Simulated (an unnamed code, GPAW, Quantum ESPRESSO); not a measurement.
# Bands by layer and vacuum level of the (110) face of bcc Li (6-atom slab), part 4 of 6

How far below the vacuum do the levels of the (110) face of bcc Li (6-atom slab) lie, and where along the normal do they sit?

unnamed code, Quantum ESPRESSO 7.5 and GPAW 26.7.0; DFT, PBEsol, plane-wave PAW, default files, scalar-relativistic (the session's first sound run).

So far. Step 2 (The crystal that the slab is cut from): At the Fermi level the DOS is 0.48 states/eV a cell. Step 4 (Layer-resolved bands, DOS and potential): The largest force component on a free atom is 0.007 eV/Å, so the atoms are at rest for these settings too. At the Fermi level the DOS is 2.89 states/eV a cell.

## (7) Projected DOS and spectra

Level of this step: DFT, PBEsol, plane waves, ultrasoft GBRV pseudopotentials, scalar-relativistic (Quantum ESPRESSO).

projwfc.x splits the states by atom and shell, which the spectra need, since each shell has its own cross section.

Contents of projwfc.in:

```
&projwfc
  prefix = 'pes'
  outdir = './tmp'
  filpdos = 'pes'
  ngauss = 0
  degauss = 0.01102
  DeltaE = 0.05
  Emin = -30.87
  Emax = 11.13
/
```

Run with:

```bash
$ OMP_NUM_THREADS=1 mpirun -n 4 projwfc.x -in projwfc.in > projwfc.out
```

Output:

```text
[banner, memory and clock lines left out]
Program PROJWFC v.7.5 starts

          URL

     ./tmp/pes.save/

     IMPORTANT: XC functional enforced from input :
     Exchange-correlation= PBESOL
                           (   1   4  10   8   0   0   0)
     Any further DFT definition will be discarded
     Please, verify this is what you really want

     negative rho (up, down):  4.385E-06 0.000E+00

     Gaussian broadening (read from input): ngauss,degauss=   0    0.011020

     Calling projwave ....
     one sub-group per band group will be used

     linear algebra parallelized on   4 procs

  Problem Sizes
  natomwfc =           30
  nx       =           15
  nbnd     =           18
  nkstot   =          202
  npwx     =         1731
  nkb      =           54

     Atomic states used for projection
     (read from pseudopotential files):

     state #   1: atom   1 (Li ), wfc  1 (l=0 m= 1)
     state #   2: atom   1 (Li ), wfc  2 (l=0 m= 1)
     state #   3: atom   1 (Li ), wfc  3 (l=1 m= 1)
     state #   4: atom   1 (Li ), wfc  3 (l=1 m= 2)
     state #   5: atom   1 (Li ), wfc  3 (l=1 m= 3)
     state #   6: atom   2 (Li ), wfc  1 (l=0 m= 1)
     state #   7: atom   2 (Li ), wfc  2 (l=0 m= 1)
     state #   8: atom   2 (Li ), wfc  3 (l=1 m= 1)
     state #   9: atom   2 (Li ), wfc  3 (l=1 m= 2)
     state #  10: atom   2 (Li ), wfc  3 (l=1 m= 3)
     state #  11: atom   3 (Li ), wfc  1 (l=0 m= 1)
     state #  12: atom   3 (Li ), wfc  2 (l=0 m= 1)
     state #  13: atom   3 (Li ), wfc  3 (l=1 m= 1)
     state #  14: atom   3 (Li ), wfc  3 (l=1 m= 2)
     state #  15: atom   3 (Li ), wfc  3 (l=1 m= 3)
     state #  16: atom   4 (Li ), wfc  1 (l=0 m= 1)
[...]
state #  23: atom   5 (Li ), wfc  3 (l=1 m= 1)
     state #  24: atom   5 (Li ), wfc  3 (l=1 m= 2)
     state #  25: atom   5 (Li ), wfc  3 (l=1 m= 3)
     state #  26: atom   6 (Li ), wfc  1 (l=0 m= 1)
     state #  27: atom   6 (Li ), wfc  2 (l=0 m= 1)
     state #  28: atom   6 (Li ), wfc  3 (l=1 m= 1)
     state #  29: atom   6 (Li ), wfc  3 (l=1 m= 2)
     state #  30: atom   6 (Li ), wfc  3 (l=1 m= 3)

 k =   0.0000000000  0.0000000000  0.0000000000
==== e(   1) =   -47.32574 eV ====
     psi = 0.485*[#   1]+0.485*[#  26]+0.010*[#   8]+0.010*[#  23]+0.003*[#   7]
          +0.003*[#  22]+0.001*[#   2]+0.001*[#  27]
    |psi|^2 = 1.000
==== e(   2) =   -47.32574 eV ====
     psi = 0.485*[#   1]+0.485*[#  26]+0.010*[#   8]+0.010*[#  23]+0.003*[#   7]
          +0.003*[#  22]+0.001*[#   2]+0.001*[#  27]
    |psi|^2 = 1.000
==== e(   3) =   -46.90752 eV ====
     psi = 0.475*[#  11]+0.475*[#  16]+0.008*[#   8]+0.008*[#  23]+0.006*[#  13]
          +0.006*[#  18]+0.004*[#  12]+0.004*[#  17]+0.003*[#   7]+0.003*[#  22]
          +0.002*[#   6]+0.002*[#  21]
    |psi|^2 = 1.000
==== e(   4) =   -46.89969 eV ====
     psi = 0.481*[#  11]+0.481*[#  16]+0.008*[#  13]+0.008*[#  18]+0.007*[#   8]
          +0.007*[#  23]+0.002*[#   6]+0.002*[#  21]+0.001*[#   7]+0.001*[#  22]

    |psi|^2 = 1.000
==== e(   5) =   -46.82736 eV ====
     psi = 0.477*[#   6]+0.477*[#  21]+0.008*[#  13]+0.008*[#  18]+0.007*[#   3]
          +0.007*[#  28]+0.003*[#   2]+0.003*[#  27]+0.003*[#  12]+0.003*[#  17]
          +0.002*[#  11]+0.002*[#  16]
    |psi|^2 = 1.000
==== e(   6) =   -46.82732 eV ====
     psi = 0.478*[#   6]+0.478*[#  21]+0.007*[#  13]+0.007*[#  18]+0.007*[#   3]
          +0.007*[#  28]+0.003*[#  11]+0.003*[#  16]+0.003*[#   2]+0.003*[#  27]
          +0.001*[#  12]+0.001*[#  17]
    |psi|^2 = 1.000
==== e(   7) =    -4.31198 eV ====
     psi = 0.221*[#  12]+0.221*[#  17]+0.160*[#   7]+0.160*[#  22]+0.073*[#   2]
          +0.073*[#  27]+0.020*[#   3]+0.020*[#  28]+0.009*[#  11]+0.009*[#  16]
          +0.007*[#   6]+0.007*[#   8]+0.007*[#  21]+0.007*[#  23]+0.002*[#   1]
          +0.002*[#  26]
    |psi|^2 = 1.000
==== e(   8) =    -4.04411 eV ====
     psi = 0.179*[#   7]+0.179*[#  22]+0.151*[#   2]+0.151*[#  27]+0.082*[#  13]
          +0.082*[#  18]+0.036*[#  12]+0.036*[#  17]+0.024*[#   3]+0.024*[#  28]
          +0.011*[#   6]+0.011*[#  21]+0.009*[#   8]+0.009*[#  23]+0.005*[#   1]
          +0.005*[#  26]+0.002*[#  11]+0.002*[#  16]
    |psi|^2 = 0.999
==== e(   9) =    -3.48527 eV ====
     psi = 0.153*[#   8]+0.153*[#  23]+0.152*[#   2]+0.152*[#  27]+0.080*[#  12]
          +0.080*[#  17]+0.071*[#  13]+0.071*[#  18]+0.025*[#   7]+0.025*[#  22]
          +0.008*[#  11]+0.008*[#  16]+0.007*[#   1]+0.007*[#  26]+0.002*[#   6]
          +0.002*[#  21]+0.002*[#   3]+0.002*[#  28]
    |psi|^2 = 0.999
==== e(  10) =    -2.71739 eV ====
     psi = 0.210*[#   8]+0.210*[#  23]+0.127*[#   2]+0.127*[#  27]+0.071*[#  13]
          +0.071*[#  18]+0.049*[#  12]+0.049*[#  17]+0.021*[#   3]+0.021*[#  28]
          +0.008*[#   7]+0.008*[#  22]+0.006*[#  11]+0.006*[#  16]+0.005*[#   1]
          +0.005*[#  26]+0.001*[#   6]+0.001*[#  21]
    |psi|^2 = 0.999
==== e(  11) =    -1.80448 eV ====
     psi = 0.193*[#  13]+0.193*[#  18]+0.135*[#   3]+0.135*[#  28]+0.091*[#   2]
          +0.091*[#  27]+0.034*[#   8]+0.034*[#  23]+0.030*[#   7]+0.030*[#  22]
          +0.009*[#  12]+0.009*[#  17]+0.005*[#   6]+0.005*[#  21]+0.001*[#   1]
          +0.001*[#  26]
    |psi|^2 = 0.997
==== e(  12) =    -0.89282 eV ====
     psi = 0.342*[#   3]+0.342*[#  28]+0.058*[#   8]+0.058*[#  23]+0.054*[#   2]
          +0.054*[#  27]+0.023*[#  12]+0.023*[#  17]+0.012*[#  13]+0.012*[#  18]
          +0.006*[#   7]+0.006*[#  22]+0.001*[#  11]+0.001*[#  16]+0.001*[#   6]
          +0.001*[#  21]
    |psi|^2 = 0.994
==== e(  13) =    -0.43279 eV ====
     psi = 0.245*[#   3]+0.245*[#  28]+0.132*[#  13]+0.132*[#  18]+0.102*[#   8]
          +0.102*[#  23]+0.017*[#   2]+0.017*[#  27]
    |psi|^2 = 0.995
==== e(  14) =     1.97584 eV ====
     psi = 0.023*[#   7]+0.023*[#  22]+0.018*[#   2]+0.018*[#  27]+0.008*[#   3]
[...]
|psi|^2 = 0.122
==== e(  15) =     2.21376 eV ====
     psi = 0.091*[#   7]+0.091*[#  22]+0.041*[#   3]+0.041*[#  12]+0.041*[#  17]
[...]
+0.001*[#   6]+0.001*[#  21]+0.001*[#  13]+0.001*[#  18]
    |psi|^2 = 0.440
==== e(  16) =     3.42696 eV ====
     psi = 0.076*[#   7]+0.076*[#  22]+0.038*[#   3]+0.038*[#  28]+0.037*[#   2]
[...]
+0.003*[#  12]+0.003*[#  17]+0.002*[#   6]+0.002*[#  21]
    |psi|^2 = 0.343
[...]
+0.003*[#   2]+0.003*[#  27]+0.002*[#  11]+0.002*[#  16]
[...]
+0.004*[#   7]+0.004*[#  22]+0.001*[#  11]+0.001*[#  16]
[...]
k =   0.0000000000  0.0530330086  0.0000000000
[...]
+0.002*[#   6]+0.002*[#  21]+0.002*[#  15]+0.002*[#  20]
[...]
k =   0.0000000000  0.1060660172  0.0000000000
[...]
+0.004*[#  30]+0.002*[#   7]+0.002*[#  22]
[...]
+0.004*[#  30]+0.002*[#   7]+0.002*[#  22]
[...]
+0.002*[#  12]+0.002*[#  17]+0.002*[#   6]+0.002*[#  21]
[...]
+0.001*[#   7]+0.001*[#  22]
[...]
+0.002*[#  11]+0.002*[#  12]+0.002*[#  16]+0.002*[#  17]
[...]
+0.002*[#   2]+0.002*[#  27]+0.001*[#  12]+0.001*[#  17]
[...]
+0.002*[#   1]+0.002*[#  26]
[...]
+0.005*[#   1]+0.005*[#  26]+0.002*[#  11]+0.002*[#  16]
[...]
+0.002*[#   6]+0.002*[#  21]+0.002*[#   3]+0.002*[#  28]
[...]
+0.002*[#  10]+0.002*[#  25]+0.001*[#   6]+0.001*[#  21]
[...]
+0.001*[#   1]+0.001*[#  26]
[...]
+0.003*[#  10]+0.003*[#  25]+0.002*[#  13]+0.002*[#  18]
[...]
+0.003*[#  23]+0.001*[#   6]+0.001*[#  21]
[...]
+0.003*[#  17]+0.002*[#   6]+0.002*[#  21]
[...]
+0.004*[#  22]
[...]
k =   0.0000000000  0.1590990258  0.0000000000
[...]
+0.002*[#  21]+0.002*[#  22]+0.001*[#  10]+0.001*[#  25]
[...]
+0.001*[#  12]+0.001*[#  17]
[...]
+0.002*[#   2]+0.002*[#  27]+0.001*[#  12]+0.001*[#  17]
[...]
+0.002*[#   2]+0.002*[#  27]
[...]
+0.002*[#   1]+0.002*[#  26]
[...]
+0.001*[#   1]+0.001*[#  26]
[...]
+0.001*[#  23]+0.001*[#   6]+0.001*[#  21]
[...]
+0.002*[#  30]
[...]
+0.004*[#  22]
[...]
k =   0.0000000000  0.2121320344  0.0000000000
[...]
+0.002*[#   1]+0.002*[#  26]
[...]
+0.008*[#  18]+0.008*[#   7]+0.008*[#  22]
[...]
+0.001*[#  30]
[...]
k =   0.0000000000  0.2651650429  0.0000000000
[...]
+0.001*[#  22]
[...]
+0.001*[#  18]
[...]
+0.001*[#  22]
[...]
k =   0.0000000000  0.3181980515  0.0000000000
[...]
+0.001*[#  16]
[...]
+0.001*[#  22]
[...]
+0.002*[#  28]
[...]
+0.003*[#  28]
[...]
k =   0.0000000000  0.3712310601  0.0000000000
[...]
+0.002*[#  17]
[...]
k =   0.0000000000  0.4242640687  0.0000000000
[...]
+0.003*[#  25]
[...]
k =   0.0000000000  0.4772970773  0.0000000000
[...]
k =   0.0000000000 -0.5303300859  0.0000000000
[...]
k =   0.0500000000  0.0707106781  0.0000000000
[...]
k =   0.0500000000  0.1237436867  0.0000000000
[...]
k =   0.0500000000  0.1767766953  0.0000000000
[...]
k =   0.0500000000  0.2298097039  0.0000000000
[...]
k =   0.0500000000  0.2828427125  0.0000000000
[...]
+0.001*[#  22]
[...]
+0.002*[#  19]
[...]
+0.001*[#  28]
[...]
k =   0.0500000000  0.3358757211  0.0000000000
[...]
[... cut ...]
6) =     3.05163 eV ====
[...]
+0.003*[#  19]
[...]
k =   0.4500000000  0.3181980516  0.0000000000
[...]
+0.002*[#  18]
[...]
+0.003*[#  14]+0.003*[#  19]
[...]
+0.002*[#   2]+0.002*[#  27]+0.002*[#   5]+0.002*[#  30]
[...]
k =   0.4500000000  0.3712310602  0.0000000000
[...]
+0.005*[#  17]+0.002*[#   8]+0.002*[#  23]
[...]
+0.001*[#  21]
[...]
+0.001*[#   5]+0.001*[#  30]
[...]
+0.002*[#   2]+0.002*[#  27]
[...]
+0.006*[#  25]+0.003*[#   3]+0.003*[#  28]
[...]
+0.002*[#   8]+0.002*[#  23]+0.002*[#  13]+0.002*[#  18]
[...]
+0.003*[#  14]+0.003*[#  19]
[...]
+0.015*[#   8]+0.015*[#  23]+0.005*[#  14]+0.005*[#  19]
[...]
+0.001*[#   9]+0.001*[#  24]
[...]
+0.006*[#   2]+0.006*[#  27]+0.004*[#   5]+0.004*[#  30]
[...]
k =   0.4500000000  0.4242640688  0.0000000000
[...]
+0.001*[#   9]+0.001*[#  24]+0.001*[#  30]
[...]
+0.001*[#   9]+0.001*[#  24]+0.001*[#  30]
[...]
+0.002*[#  19]
[...]
+0.002*[#  20]+0.001*[#   9]+0.001*[#  24]
[...]
+0.001*[#  10]+0.001*[#  25]+0.001*[#  29]
[...]
+0.001*[#  10]+0.001*[#  25]
[...]
+0.001*[#  23]
[...]
+0.002*[#   8]+0.002*[#  23]+0.001*[#   6]+0.001*[#  21]
[...]
+0.004*[#  28]+0.001*[#   7]+0.001*[#  22]
[...]
+0.003*[#   8]+0.003*[#  23]
[...]
psi = 0.199*[#   4]+0.199*[#  29]+0.130*[#  14]+0.130*[#  19]+0.076*[#   8]
[...]
+0.005*[#  25]+0.003*[#   3]+0.003*[#  28]
    |psi|^2 = 0.995
==== e(  12) =     0.46635 eV ====
     psi = 0.148*[#   4]+0.148*[#  29]+0.125*[#   9]+0.125*[#  24]+0.073*[#  10]
[...]
+0.004*[#   2]+0.004*[#  27]+0.002*[#  12]+0.002*[#  17]
    |psi|^2 = 0.994
==== e(  13) =     2.43989 eV ====
     psi = 0.177*[#   5]+0.177*[#  30]+0.112*[#  15]+0.112*[#  20]+0.080*[#   2]
[...]
|psi|^2 = 0.983
==== e(  14) =     2.57700 eV ====
     psi = 0.230*[#   5]+0.230*[#  30]+0.104*[#  15]+0.104*[#  20]+0.057*[#   2]
[...]
|psi|^2 = 0.986
==== e(  15) =     2.98092 eV ====
     psi = 0.101*[#  10]+0.101*[#  25]+0.080*[#   7]+0.080*[#  22]+0.068*[#  15]
[...]
+0.015*[#   8]+0.015*[#  23]+0.006*[#  14]+0.006*[#  19]
    |psi|^2 = 0.965
==== e(  16) =     3.07306 eV ====
     psi = 0.154*[#  10]+0.154*[#  25]+0.134*[#   5]+0.134*[#  30]+0.063*[#  15]
[...]
+0.016*[#   8]+0.016*[#  23]+0.006*[#  12]+0.006*[#  17]+0.002*[#   2]
          +0.002*[#  27]+0.002*[#   7]+0.002*[#  22]+0.001*[#  14]+0.001*[#  19]

    |psi|^2 = 0.982
==== e(  17) =     3.57053 eV ====
     psi = 0.181*[#  15]+0.181*[#  20]+0.170*[#  10]+0.170*[#  25]+0.049*[#   3]
          +0.049*[#  28]+0.043*[#   5]+0.043*[#  30]+0.013*[#  12]+0.013*[#  17]
          +0.010*[#  13]+0.010*[#  18]+0.008*[#   2]+0.008*[#  27]+0.006*[#   4]
          +0.006*[#  29]+0.004*[#   8]+0.004*[#  23]+0.002*[#   7]+0.002*[#  22]
          +0.001*[#   9]+0.001*[#  24]
    |psi|^2 = 0.975
==== e(  18) =     3.88107 eV ====
     psi = 0.134*[#   3]+0.134*[#  28]+0.084*[#  10]+0.084*[#  25]+0.043*[#  12]
          +0.043*[#  17]+0.035*[#  15]+0.035*[#  20]+0.031*[#   4]+0.031*[#  29]
          +0.024*[#   7]+0.024*[#  22]+0.023*[#   8]+0.023*[#  23]+0.022*[#  13]
          +0.022*[#  18]+0.022*[#  14]+0.022*[#  19]+0.016*[#   9]+0.016*[#  24]
          +0.014*[#   2]+0.014*[#  27]+0.002*[#   5]+0.002*[#  30]
    |psi|^2 = 0.900

 k =   0.4500000000  0.4772970773  0.0000000000
==== e(   1) =   -47.31430 eV ====
     psi = 0.492*[#   1]+0.492*[#  26]+0.005*[#
```

Numbers from this step:

| Item | Value |
| --- | --- |
| share of occupied states in no projected shell | 0.0017 of the occupied states in the window |
| DOS at the Fermi level | 2.894 states/eV/cell |

This run's widths, added to any smearing of the DOS itself: Gaussian 0.3 eV, Lorentzian 0.1 eV. Table of intensity by binding energy, zero at the Fermi level; values in % of the maximum within 13 eV:

| binding energy (eV) | 21.2 eV | 60 eV | 1486.7 eV | 5950 eV = 8047.8 eV |
| --- | --- | --- | --- | --- |
| -1.43 | 0.773 | 0.720 | 0.621 | 0.617 |
| -1.13 | 1.05 | 0.972 | 0.829 | 0.823 |
| -0.93 | 1.35 | 1.24 | 1.05 | 1.04 |
| -0.63 | 2.22 | 2.00 | 1.65 | 1.64 |
| -0.33 | 5.78 | 5.04 | 3.98 | 3.94 |
| -0.13 | 22.5 | 19.0 | 14.5 | 14.3 |
| -0.03 | 42.0 | 35.4 | 26.8 | 26.4 |
| 0.17 | 81.9 | 69.7 | 53.5 | 52.8 |
| 0.47 | 95.9 | 85.3 | 68.6 | 67.8 |
| 0.67 | 99.7 | 91.4 | 75.3 | 74.6 |
| 0.97 | 95.6 | 89.7 | 77.0 | 76.4 |
| 1.27 | 94.1 | 90.8 | 80.8 | 80.3 |
| 1.47 | 98.1 | 96.9 | 88.0 | 87.6 |
| 1.77 | 96.9 | 98.4 | 91.9 | 91.6 |
| 2.07 | 90.8 | 93.7 | 90.7 | 90.5 |
| 2.37 | 94.0 | 99.8 | 99.3 | 99.3 |
| 2.57 | 90.0 | 96.7 | 98.3 | 98.4 |
| 2.87 | 81.0 | 88.1 | 93.3 | 93.5 |
| 3.17 | 65.4 | 71.3 | 79.1 | 79.4 |
| 3.37 | 40.5 | 43.6 | 50.1 | 50.4 |
| 3.67 | 9.22 | 9.83 | 11.3 | 11.4 |
| 3.97 | 2.33 | 2.47 | 2.65 | 2.66 |
| 4.17 | 1.54 | 1.61 | 1.69 | 1.70 |
| 4.47 | 1.02 | 1.06 | 1.09 | 1.09 |
| 4.77 | 0.743 | 0.772 | 0.784 | 0.784 |
| 4.97 | 0.623 | 0.645 | 0.651 | 0.652 |
| 5.27 | 0.495 | 0.511 | 0.511 | 0.511 |

Spectra as before, but with a recipe of its own (widths, and in some runs the light), which changes peak heights and what is resolved: Gaussian 0.3 eV, Lorentzian 0.1 eV plus 0 times the binding energy, unpolarised light, analyser at 54.7°, emission 0° from the normal, Fermi edge at 20 K; some photon energies differ too.

(Part 4 of 6 ends here.)

[Logs are printed without paths, hosts, clocks, repeated set-up lines and the standing remarks that a program may print on its own settings, such as how far it seeks lower states.]

[Hosts, paths, dates, database ids (printed as entryN), source tags and the programs' standing remarks are cut or masked in the printed files.]

[Maps of the electrostatic potential energy from the unnamed code leave out the sawtooth potential of an applied field or a dipole correction, so their vacuum need not be flat; work functions include it.]
